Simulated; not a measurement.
# IrO2 (P4_2/mnm): in-plane stress against strain, fitted and tested on a withheld row

System: IrO2 (P4_2/mnm), 4 O and 2 Ir in the cell. From the study “IrO2 (P4_2/mnm): modes against biaxial strain in the (001) plane, that of a and b”.

Method: DFT PBEsol, scalar-relativistic, plane waves, PAW; PAW set soft_1. Settings shared by all rows: cutoff 420 eV, 8×8×12 k-mesh. Spin-orbit coupling is left out, which can matter for the heavy elements here. The PAW files were made for PBE; the program adapts parts of them to the functional of the run, but their partial waves stay those of PBE, an approximation that was not tested in this session. Only the zone centre was solved, so an instability at another wavevector cannot show here.

Stress is positive in compression; energies are extrapolated to zero smearing, and E0 is that at rest; the edges not held and the atoms are relaxed in each cell; all runs use 8×8×12 k points and Methfessel-Paxton smearing of 0.2 eV.

Results; the value marked ? is withheld:

| strain (%) | in-plane stress (GPa) |
| --- | --- |
| -4 | 23.09 |
| -3 | 16.47 |
| -2 | 10.45 |
| -1 | ? |
| 0 | 0.00 |
| 1 | -4.53 |
| 2 | -8.65 |
| 3 | -12.40 |
| 4 | -15.82 |

Q: Fit the rows given and predict the in-plane stress at strain = -1 %.

**Law.** Hooke's law makes the stress proportional to the strain at first, and higher-order elasticity bends the line, so a cubic is fitted; stress is positive in compression. In symbols, σ = c0 + c1 x + c2 x² + c3 x³, x in %, with in-plane stress in GPa.

**Fit.** Least squares on 8 rows gives c0 = -0.0068034, c1 = -4.7449, c2 = 0.2274 and c3 = -0.0074273.

| strain (%) | computed | fit | computed − fit |
| --- | --- | --- | --- |
| -4 | 23.09 | 23.087 | 0.003 |
| -3 | 16.47 | 16.475 | -0.005 |
| -2 | 10.45 | 10.452 | -0.002 |
| 0 | 0.00 | -0.007 | 0.007 |
| 1 | -4.53 | -4.532 | 0.002 |
| 2 | -8.65 | -8.646 | -0.004 |
| 3 | -12.40 | -12.395 | -0.005 |
| 4 | -15.82 | -15.823 | 0.003 |

The slope at zero strain gives a biaxial modulus of −100 c1 = 474 GPa in the (001) plane, that of a and b.

**Prediction.** At strain = -1 % the law predicts 4.973 GPa. The computed value is 4.98 GPa, within one unit of its last digit of the prediction. The row lies between fitted rows, so this is an interpolation. The miss is of the size of the rounding of the printed values.

Measured cost of this study's runs, whether or not they are used above (PBEsol, IrO2, 6 atoms, k-mesh 8×8×12, cutoff 420 eV), all on 4 threads of Arm Neoverse N1, shared host:

| run | runs | wall time |
| --- | --- | --- |
| cell relaxation | 10 | 18 to 48 s each |
| DFPT phonons | 9 | 2 to 2.2 min each |

[Hosts, paths, dates, database ids (printed as entryN), source tags and the programs' standing remarks are cut or masked in the printed files.]
